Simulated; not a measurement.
**LiFeSi2O6 (Pyroxene-ideal): paramagnetic NMR shifts**

How far does Fe shift the 7Li, 29Si and 17O resonances of LiFeSi2O6 (Pyroxene-ideal) at 298 K?

Calculated with an electronic-structure code; DFT, PBEsol+U, plane-wave PAW, default files (PAW set soft_2), collinear spin, scalar-relativistic.

**1. The starting structure**

Symmetry: C2/c, No. 15, monoclinic system. Conventional cell: a = 9.695 Å, b = 8.919 Å, c = 5.149 Å, α = 90.00°, β = 110.90°, γ = 90.00°. Nearest to Fe lie 6 O at 1.94 to 2.21 Å. Si has 4 O at 1.61 to 1.65 Å nearest. Nearest to O lie 2 Si at 1.62 Å. Nearest to O lie 1 Si at 1.61 Å and 1 Fe at 1.94 Å and 1 Li at 2.01 Å. O has 1 Si at 1.65 Å and 2 Fe at 1.98 to 2.21 Å and 1 Li at 2.01 Å nearest. Nearest to Li lie 4 O at 2.01 Å. Farther neighbours and most contacts between anions are not listed.

The cell is an idealised model from the Crystallography Open Database; it need not be the form that is stable at ambient conditions. The atoms were relaxed beforehand at this level of theory at fixed cell, with all moments parallel.

**2. Saturated spin state**

With all Fe moments parallel, the spin density at each nucleus is that of the fully magnetised paramagnet. A Hubbard U holds the open shell closer to the ion than the plain functional does, which changes how much spin reaches the ligands.

File input.yaml:

```yaml
crystal:
  lattice:
    - [4.8475, -4.4595, 0.0]
    - [4.8475, 4.4595, 0.0]
    - [-1.8368439585, 0.0, 4.8102188383]
  atoms:
    - { symbol: Fe, position: [0.8933947668, 0.1066052332, 0.25], spin: 5.0 }
    - { symbol: Fe, position: [0.1066052332, 0.8933947668, 0.75], spin: 5.0 }
    - { symbol: Si, position: [0.390839109, 0.2102376542, 0.2630366553] }
    - { symbol: Si, position: [0.7897623458, 0.609160891, 0.2369633447] }
    - { symbol: Si, position: [0.609160891, 0.7897623458, 0.7369633447] }
    - { symbol: Si, position: [0.2102376542, 0.390839109, 0.7630366553] }
    - { symbol: O, position: [0.3786648247, 0.3414522156, 0.0330477384] }
    - { symbol: O, position: [0.6585477844, 0.6213351753, 0.4669522616] }
    - { symbol: O, position: [0.6213351753, 0.6585477844, 0.9669522616] }
    - { symbol: O, position: [0.3414522156, 0.3786648247, 0.5330477384] }
    - { symbol: O, position: [0.6259843595, 0.1156043629, 0.3466776366] }
    - { symbol: O, position: [0.8843956371, 0.3740156405, 0.1533223634] }
    - { symbol: O, position: [0.3740156405, 0.8843956371, 0.6533223634] }
    - { symbol: O, position: [0.1156043629, 0.6259843595, 0.8466776366] }
    - { symbol: O, position: [0.201782093, 0.0356385559, 0.1502687535] }
    - { symbol: O, position: [0.9643614441, 0.798217907, 0.3497312465] }
    - { symbol: O, position: [0.798217907, 0.9643614441, 0.8497312465] }
    - { symbol: O, position: [0.0356385559, 0.201782093, 0.6502687535] }
    - { symbol: Li, position: [0.2420667035, 0.7579332965, 0.25] }
    - { symbol: Li, position: [0.7579332965, 0.2420667035, 0.75] }
magnetization:
  spin_polarized: true
kpoints:
  mp_grid: { grid: [4, 4, 5] }
scf:
  lower_state_search: "off"
  occupations: { method: fermi_dirac, width: 0.02 }
hamiltonian:
  xc: pbesol
  hubbard: [{ species: Fe, l: d, u_eff: 5.3 }]
output:
  efg:
    contact_densities: true
    quadrupole_moments_barn: { O: -0.02558, Li: -0.0401 }
  forces: false
  write_density: true
  write_potential: true
  elf: true
  volumetric_format: npy
```

Started as:

```sh
> dft run input.yaml --threads 4 --pin off --max-ram 16384MiB --backend cpu --events-out ev --progress --plain --runs-dir out
```

Numbers of over 12 decimals in the logs are rounded to 6 here.

Output:

```text
[a pick of lines, long numbers rounded; other set-up, energy and force rows are left out]
Functional definition: PBEsol
Crystal: 20 atoms, lattice volume = 207.969 Å³
Basis set: ecut = 420 eV, 4051 PW (Γ)
Symmetry: 4 space group operations
Magnetic group: BNS 15.85 (UNI 92), of the structure as read, at distance tolerance 5.9e-5 Å
k-points: 27 of 80
Functional: x = pbesol(κ = 0.804, μ = 0.123457), c = pbesol(β = 0.046)
SCF iter   1: F=—  HF=-18543.142350 eV  |F-HF|=—  |Δ(HF+E_count)|=         —  Δρ=2.54e-1 (↑5.74e-2 ↓2.54e-1)  dr2=2.48e2  dr2_m=2.53e1  M=5.180 μB ∫|m|=5.397 μB  β_m=0.30  ethr=3.10e-3  ⟨swp⟩=6.1  Hψ=20041  notcnv=0  defer=23
preconditioner: auto → Kerker (q_TF=auto, 2.510 Å⁻¹)  [metal: Δε(μ)=0.003 eV  Ē_g=15.808 eV  σ=0.020 eV  W_gap=0.03  n_scr=52 (ndim 8)  ℏωp=26.5 eV  f_vac=0.000  D(μ)=23.12/eV (n_scr^D=322)]
SCF iter   2: F=—  HF=-18537.378052 eV  |F-HF|=—  |Δ(HF+E_count)|=    5.76e0  Δρ=8.30e-2 (↑5.38e-2 ↓8.30e-2)  dr2=2.64e1  dr2_m=1.62e0  M=10.000 μB ∫|m|=10.002 μB  β_m=1.00  ethr=3.10e-3  ⟨swp⟩=3.9  Hψ=11121  notcnv=0  defer=901
preconditioner: auto → Resta (q_TF=auto, 2.510 Å⁻¹)  ε∞=3.8  [insulator: Δε(μ)=2.539 eV  Ē_g=15.959 eV  σ=0.020 eV  W_gap=1.00  n_scr=52 (ndim 8)  ℏωp=26.5 eV  f_vac=0.000  D(μ)=0.00/eV (n_scr^D=0)  ε∞_Penn≈3.8]
SCF iter   3: F=—  HF=-18532.164639 eV  |F-HF|=—  |Δ(HF+E_count)|=    5.21e0  Δρ=3.59e-2 (↑3.40e-2 ↓3.59e-2)  dr2=8.25e0  dr2_m=1.59e-2  M=10.000 μB ∫|m|=10.008 μB  β_m=1.00  ethr=3.10e-3  ⟨swp⟩=3.0  Hψ=9640  notcnv=0  defer=893
SCF iter   4: F=—  HF=-18531.499151 eV  |F-HF|=—  |Δ(HF+E_count)|=   6.65e-1  Δρ=1.88e-2 (↑1.35e-2 ↓1.88e-2)  dr2=1.09e0  dr2_m=7.13e-2  M=10.000 μB ∫|m|=10.008 μB  β_m=0.30  ethr=3.10e-3  ⟨swp⟩=2.9  Hψ=9451  notcnv=0  defer=897
SCF iter   5: F=—  HF=-18531.985540 eV  |F-HF|=—  |Δ(HF+E_count)|=   4.86e-1  Δρ=1.40e-2 (↑1.01e-2 ↓1.40e-2)  dr2=1.06e0  dr2_m=1.43e-2  M=10.000 μB ∫|m|=10.015 μB  β_m=1.00  ethr=8.64e-4  ⟨swp⟩=2.8  Hψ=8743  notcnv=0  defer=895
SCF iter   6: F=—  HF=-18531.996117 eV  |F-HF|=—  |Δ(HF+E_count)|=   1.06e-2  Δρ=7.53e-3 (↑7.53e-3 ↓7.15e-3)  dr2=4.48e-1  dr2_m=9.01e-4  M=10.000 μB ∫|m|=10.015 μB  β_m=0.30  ethr=8.39e-4  ⟨swp⟩=2.0  Hψ=5218  notcnv=0  defer=894
SCF iter   7: F=—  HF=-18532.025525 eV  |F-HF|=—  |Δ(HF+E_count)|=   2.94e-2  Δρ=2.74e-3 (↑2.74e-3 ↓1.68e-3)  dr2=2.19e-2  dr2_m=5.67e-3  M=10.000 μB ∫|m|=10.013 μB  β_m=0.30  ethr=3.56e-4  ⟨swp⟩=2.2  Hψ=6561  notcnv=0  defer=894
SCF iter   8: F=—  HF=-18532.083649 eV  |F-HF|=—  |Δ(HF+E_count)|=   5.81e-2  Δρ=2.32e-3 (↑2.32e-3 ↓1.18e-3)  dr2=1.56e-2  dr2_m=3.27e-3  M=10.000 μB ∫|m|=10.014 μB  β_m=0.30  ethr=1.74e-5  ⟨swp⟩=2.4  Hψ=6604  notcnv=0  defer=889
SCF iter   9: F=—  HF=-18532.114629 eV  |F-HF|=—  |Δ(HF+E_count)|=   3.10e-2  Δρ=1.81e-3 (↑1.31e-3 ↓1.81e-3)  dr2=1.52e-3  dr2_m=4.31e-3  M=10.000 μB ∫|m|=10.015 μB  β_m=0.30  ethr=1.24e-5  ⟨swp⟩=2.2  Hψ=7130  notcnv=0  defer=889
SCF iter  10: F=—  HF=-18532.131528 eV  |F-HF|=—  |Δ(HF+E_count)|=   1.69e-2  Δρ=1.70e-3 (↑8.32e-4 ↓1.70e-3)  dr2=2.54e-3  dr2_m=2.81e-3  M=10.000 μB ∫|m|=10.015 μB  β_m=0.30  ethr=1.21e-6  ⟨swp⟩=2.0  Hψ=6624  notcnv=0  defer=889
[...]
SCF iter  12: F=—  HF=-18532.145611 eV  |F-HF|=—  |Δ(HF+E_count)|=   5.53e-3  Δρ=4.56e-4 (↑1.39e-4 ↓4.56e-4)  dr2=4.68e-4  dr2_m=1.08e-4  M=10.000 μB ∫|m|=10.017 μB  β_m=0.30  ethr=1.66e-7  ⟨swp⟩=2.0  Hψ=7265  notcnv=0  defer=889
SCF iter  13: F=—  HF=-18532.148005 eV  |F-HF|=—  |Δ(HF+E_count)|=   2.39e-3  Δρ=1.92e-4 (↑1.34e-4 ↓1.92e-4)  dr2=6.04e-6  dr2_m=4.87e-5  M=10.000 μB ∫|m|=10.017 μB  β_m=0.30  ethr=1.66e-7  ⟨swp⟩=2.0  Hψ=7532  notcnv=0  defer=889
SCF iter  14: F=—  HF=-18532.149337 eV  |F-HF|=—  |Δ(HF+E_count)|=   1.33e-3  Δρ=2.01e-4 (↑1.09e-4 ↓2.01e-4)  dr2=1.17e-5  dr2_m=4.27e-5  M=10.000 μB ∫|m|=10.017 μB  β_m=0.65  ethr=4.79e-9  ⟨swp⟩=2.1  Hψ=7852  notcnv=0  defer=886
SCF iter  15: F=—  HF=-18532.151126 eV  |F-HF|=—  |Δ(HF+E_count)|=   1.79e-3  Δρ=9.96e-5 (↑6.19e-5 ↓9.96e-5)  dr2=7.51e-6  dr2_m=7.26e-6  M=10.000 μB ∫|m|=10.018 μB  β_m=0.82  ethr=4.79e-9  ⟨swp⟩=3.0  Hψ=10063  notcnv=0  defer=886
SCF iter  16: F=—  HF=-18532.151148 eV  |F-HF|=—  |Δ(HF+E_count)|=   2.22e-5  Δρ=1.02e-4 (↑3.99e-5 ↓1.02e-4)  dr2=3.25e-5  dr2_m=2.39e-6  M=10.000 μB ∫|m|=10.018 μB  β_m=0.68  ethr=4.79e-9  ⟨swp⟩=2.1  Hψ=7416  notcnv=0  defer=884
SCF iter  17: F=—  HF=-18532.151142 eV  |F-HF|=—  |Δ(HF+E_count)|=   6.09e-6  Δρ=1.07e-5 (↑1.07e-5 ↓9.30e-6)  dr2=5.03e-7  dr2_m=2.33e-8  M=10.000 μB ∫|m|=10.018 μB  β_m=0.66  ethr=4.79e-9  ⟨swp⟩=2.0  Hψ=7333  notcnv=0  defer=884
SCF iter  18: F=—  HF=-18532.151142 eV  |F-HF|=—  |Δ(HF+E_count)|=   2.43e-8  Δρ=4.88e-6 (↑4.88e-6 ↓4.39e-6)  dr2=1.06e-7  dr2_m=6.31e-9  M=10.000 μB ∫|m|=10.018 μB  β_m=0.60  ethr=3.99e-10  ⟨swp⟩=2.0  Hψ=6324  notcnv=0  defer=884
iter 19 met the thresholds in force, and the SCF goes on: an eigenvalue changes by 0.16 meV, over its tolerance of 0.06 meV (output.eigenvalues, Limitations)
SCF iter  19: F=-18532.151142 eV  HF=-18532.151142 eV  |F-HF|=2.21e-9  |Δ(HF+E_count)|=   1.53e-8  Δρ=1.73e-6 (↑1.73e-6 ↓1.53e-6)  dr2=1.19e-8  dr2_m=1.19e-9  M=10.000 μB ∫|m|=10.018 μB  β_m=0.79  ethr=7.94e-11  ⟨swp⟩=11.7  Hψ=19435  notcnv=0
[...]
atom   2  Fe V_zz =    -3.386032   η = 0.3671   by run symmetry: allowed
            electrostatic potential = -3198.549687 V   contact ρ = 100344.972666 e/Å³   contact ρ_s (e/Å³): all electrons -4.296226, valence +6.510750
  atom   3  Si V_zz =    -1.954116   η = 0.3073   by run symmetry: allowed
            electrostatic potential = -1358.020141 V   contact ρ = 12753.066014 e/Å³   contact ρ_s (e/Å³): all electrons +0.240528, valence +0.244076
  atom   4  Si V_zz =    -1.954116   η = 0.3073   by run symmetry: allowed
            electrostatic potential = -1358.020141 V   contact ρ = 12753.066014 e/Å³   contact ρ_s (e/Å³): all electrons +0.240528, valence +0.244076
  atom   5  Si V_zz =    -1.954116   η = 0.3073   by run symmetry: allowed
            electrostatic potential = -1358.020141 V   contact ρ = 12753.066014 e/Å³   contact ρ_s (e/Å³): all electrons +0.240528, valence +0.244076
  atom   6  Si V_zz =    -1.954116   η = 0.3073   by run symmetry: allowed
            electrostatic potential = -1358.020141 V   contact ρ = 12753.066014 e/Å³   contact ρ_s (e/Å³): all electrons +0.240528, valence +0.244076
  atom   7  O  V_zz =    +8.113765   η = 0.2120   by run symmetry: allowed   C_q = -5.0185 MHz
            electrostatic potential = -621.535600 V   contact ρ = 2140.586174 e/Å³   contact ρ_s (e/Å³): all electrons +0.037777, valence +0.054391
  atom   8  O  V_zz =    +8.113765   η = 0.2120   by run symmetry: allowed   C_q = -5.0185 MHz
            electrostatic potential = -621.535600 V   contact ρ = 2140.586174 e/Å³   contact ρ_s (e/Å³): all electrons +0.037777, valence +0.054391
  atom   9  O  V_zz =    +8.113765   η = 0.2120   by run symmetry: allowed   C_q = -5.0185 MHz
            electrostatic potential = -621.535600 V   contact ρ = 2140.586174 e/Å³   contact ρ_s (e/Å³): all electrons +0.037777, valence +0.054391
  atom  10  O  V_zz =    +8.113765   η = 0.2120   by run symmetry: allowed   C_q = -5.0185 MHz
            electrostatic potential = -621.535600 V   contact ρ = 2140.586174 e/Å³   contact ρ_s (e/Å³): all electrons +0.037777, valence +0.054391
  atom  11  O  V_zz =    +6.529689   η = 0.2134   by run symmetry: allowed   C_q = -4.0388 MHz
            electrostatic potential = -621.911064 V   contact ρ = 2141.828386 e/Å³   contact ρ_s (e/Å³): all electrons +0.770025, valence +0.961478
  atom  12  O  V_zz =    +6.529689   η = 0.2134   by run symmetry: allowed   C_q = -4.0388 MHz
            electrostatic potential = -621.911064 V   contact ρ = 2141.828386 e/Å³   contact ρ_s (e/Å³): all electrons +0.770025, valence +0.961478
  atom  13  O  V_zz =    +6.529689   η = 0.2134   by run symmetry: allowed   C_q = -4.0388 MHz
            electrostatic potential = -621.911064 V   contact ρ = 2141.828386 e/Å³   contact ρ_s (e/Å³): all electrons +0.770025, valence +0.961478
  atom  14  O  V_zz =    +6.529689   η = 0.2134   by run symmetry: allowed   C_q = -4.0388 MHz
            electrostatic potential = -621.911064 V   contact ρ = 2141.828386 e/Å³   contact ρ_s (e/Å³): all electrons +0.770025, valence +0.961478
  atom  15  O  V_zz =    +4.924210   η = 0.9598   by run symmetry: allowed   C_q = -3.0457 MHz
            electrostatic potential = -621.404012 V   contact ρ = 2141.913873 e/Å³   contact ρ_s (e/Å³): all electrons +0.978459, valence +1.197170
  atom  16  O  V_zz =    +4.924210   η = 0.9598   by run symmetry: allowed   C_q = -3.0457 MHz
            electrostatic potential = -621.404012 V   contact ρ = 2141.913873 e/Å³   contact ρ_s (e/Å³): all electrons +0.978459, valence +1.197170
  atom  17  O  V_zz =    +4.924210   η = 0.9598   by run symmetry: allowed   C_q = -3.0457 MHz
            electrostatic potential = -621.404012 V   contact ρ = 2141.913873 e/Å³   contact ρ_s (e/Å³): all electrons +0.978459, valence +1.197170
  atom  18  O  V_zz =    +4.924210   η = 0.9598   by run symmetry: allowed   C_q = -3.0457 MHz
            electrostatic potential = -621.404012 V   contact ρ = 2141.913873 e/Å³   contact ρ_s (e/Å³): all electrons +0.978459, valence +1.197170
  atom  19  Li V_zz =    -0.185946   η = 0.2489   by run symmetry: allowed   C_q = +0.1803 MHz
            electrostatic potential = -169.892982 V   contact ρ = 92.964964 e/Å³   contact ρ_s (e/Å³): all electrons +0.017972, valence +0.017638
  atom  20  Li V_zz =    -0.185946   η = 0.2489   by run symmetry: allowed   C_q = +0.1803 MHz
            electrostatic potential = -169.892982 V   contact ρ = 92.964964 e/Å³   contact ρ_s (e/Å³): all electrons +0.017972, valence +0.017638
--- Band table (eV; the first three rows and the last of 54) ---
  k-point 0 ↑: bands = ["-85.2170", "-85.2162", "-51.3224", "-51.3171", "-51.2982", "-51.2942", "-51.2620", "-51.2600", "-36.3973", "-36.3972", "-13.8112", "-13.3721", "-12.1351", "-12.0919", "-12.0641", "-11.9333", "-11.9211", "-11.5849", "-11.4315", "-11.3414", "-11.2319", "-11.2036", "-2.9964", "-2.9498", "-2.3080", "-1.9681", "-1.9244", "-1.9176", "-1.9023", "-1.4422", "-1.4179", "-1.4160", "-1.4033", "-1.3054",  [...]
  k-point 1 ↑: bands = ["-85.2169", "-85.2163", "-51.3219", "-51.3177", "-51.2977", "-51.2945", "-51.2618", "-51.2602", "-36.3973", "-36.3972", "-13.6924", "-13.2985", "-12.4055", "-12.3377", "-12.0702", "-11.8512", "-11.7431", "-11.6103", "-11.3885", "-11.3380", "-11.2508", "-11.2018", "-2.8724", "-2.7091", "-2.3049", "-1.9582", "-1.9161", "-1.8754", "-1.7605", "-1.5549", "-1.5543", "-1.3998", "-1.3428", "-1.2712",  [...]
  k-point 2 ↑: bands = ["-85.2168", "-85.2165", "-51.3207", "-51.3192", "-51.2966", "-51.2954", "-51.2613", "-51.2607", "-36.3972", "-36.3972", "-13.3593", "-13.0808", "-12.8868", "-12.7400", "-11.9114", "-11.7752", "-11.7401", "-11.6776", "-11.3154", "-11.2972", "-11.2780", "-11.2301", "-2.6369", "-2.4195", "-2.2094", "-1.9779", "-1.8603", "-1.8533", "-1.6423", "-1.5960", "-1.4524", "-1.4126", "-1.3611", "-0.9828",  [...]
  k-point 26 ↓: bands = ["-80.1642", "-80.1640", "-46.3669", "-46.3667", "-46.3606", "-46.3606", "-46.3285", "-46.3269", "-36.3950", "-36.3950", "-13.1745", "-13.0477", "-12.7765", "-12.6294", "-11.7293", "-11.5723", "-11.4785", "-11.3813", "-11.1660", "-11.1507", "-10.9210", "-10.9062", "-1.7908", "-1.6138", "-0.9808", "-0.6982", "0.2944", "0.4627", "0.5475", "0.5547", "1.3501", "1.4435", "1.4707", "1.5730", "1.7487 [...]
Occupation matrices written to <dir>
[key lines of the parts left out:]
SCF converged after 20 iterations
Magnetization: 10.0000 μB (68.0000 up, 58.0000 down)
Free energy (F): -18532.151142 eV
Fermi energy:    7.058557 eV
```

The job ended after 41 s (4 threads of Arm Neoverse V2, shared host; peak memory 1.4 GiB; 2.6 min of CPU time).

The cell holds 10.00 μB on 2 Fe, so S = 2.50. The contact field is B = (2μ₀/3) μB ρ_s, 7.769 T for 1 e/Å³, and A_iso = γB/(2πS) sums over all ions. The valence part leaves out the polarisation of the shells that the files keep in the core (H has none; for Li and Na most or all inner electrons count as valence):

```csv
site,atom,atoms in cell,links to Fe,field (T),valence part (T),A_iso (MHz)
Li,19,2,3 Fe through links of 91 to 95° (6),0.140,0.137,0.924
Si,3,4,3 Fe through links of 121° (2) and 139° (1),1.87,1.90,-6.33
O(1),7,4,no Fe within 3.2 Å,0.294,0.423,-0.678
O(2),11,4,bonded to 1 Fe at 1.94 Å,5.98,7.47,-13.8
O(3),15,4,bonded to 2 Fe at 1.98 to 2.21 Å,7.60,9.30,-17.6
```

Spin density in the ab plane of the conventional cell at fractional z = 0.237, with atoms of Fe and Si and Li within 0.2 Å of it.

Values in units of 1e0 e/Å³, 13 rows by 16 columns, each cell a mean:
```
1.8 0.2 0.0 0.0 0.0 0.0 0.0 0.0 0.0 0.0 0.0 0.0 0.0 0.0 0.1 1.3
4.7 0.4 0.0 0.0 0.0 0.0 0.0 0.0 0.0 0.0 0.0 0.0 0.0 0.0 0.2 3.4
0.3 0.0 0.1 0.0 0.0 0.0 0.0 0.0 0.0 0.0 0.0 0.0 0.0 0.0 0.0 0.3
0.0 0.0 0.1 0.0 0.0 0.0 0.0 0.0 0.0 0.0 0.0 0.0 0.0 0.0 0.0 0.0
0.0 0.0 0.0 0.0 0.0 0.0 0.0 0.0 0.0 0.0 0.0 0.0 0.0 0.0 0.0 0.0
0.0 0.0 0.0 0.0 0.0 0.0 0.0 0.0 0.0 0.0 0.1 0.0 0.0 0.0 0.0 0.0
0.0 0.0 0.0 0.0 0.0 0.0 0.0 0.2 0.3 0.0 0.0 0.0 0.0 0.0 0.0 0.0
0.0 0.0 0.0 0.0 0.0 0.0 0.2 3.3 4.6 0.4 0.0 0.0 0.0 0.0 0.0 0.0
0.0 0.0 0.0 0.0 0.0 0.0 0.1 1.4 2.0 0.1 0.0 0.0 0.0 0.0 0.0 0.0
0.0 0.0 0.0 0.0 0.0 0.0 0.0 0.0 0.0 0.0 0.1 0.0 0.0 0.0 0.0 0.0
0.0 0.0 0.0 0.0 0.0 0.0 0.0 0.0 0.0 0.0 0.0 0.0 0.0 0.0 0.0 0.0
0.0 0.0 0.1 0.0 0.0 0.0 0.0 0.0 0.0 0.0 0.0 0.0 0.0 0.0 0.0 0.0
0.0 0.0 0.0 0.0 0.0 0.0 0.0 0.0 0.0 0.0 0.0 0.0 0.0 0.0 0.0 0.0
```
Columns run along a (9.7 Å), rows up along b (8.9 Å), edges of the conventional cell, whose origin can differ from the input's. Atoms in or near the plane, at fractional coordinates: Fe at (0.00, 0.89), Fe at (0.50, 0.39), Si at (0.20, 0.59), Si at (0.70, 0.09), Si at (0.30, 0.09), Si at (0.80, 0.59), Li at (0.00, 0.24), Li at (0.50, 0.74).

[end of part 1 of 2]

[Logs are printed without paths, hosts, clocks, repeated set-up lines and the standing remarks that a program may print on its own settings, such as how far it seeks lower states.]

[Hosts, paths, dates, database ids (printed as entryN), source tags and the programs' standing remarks are cut or masked in the printed files.]
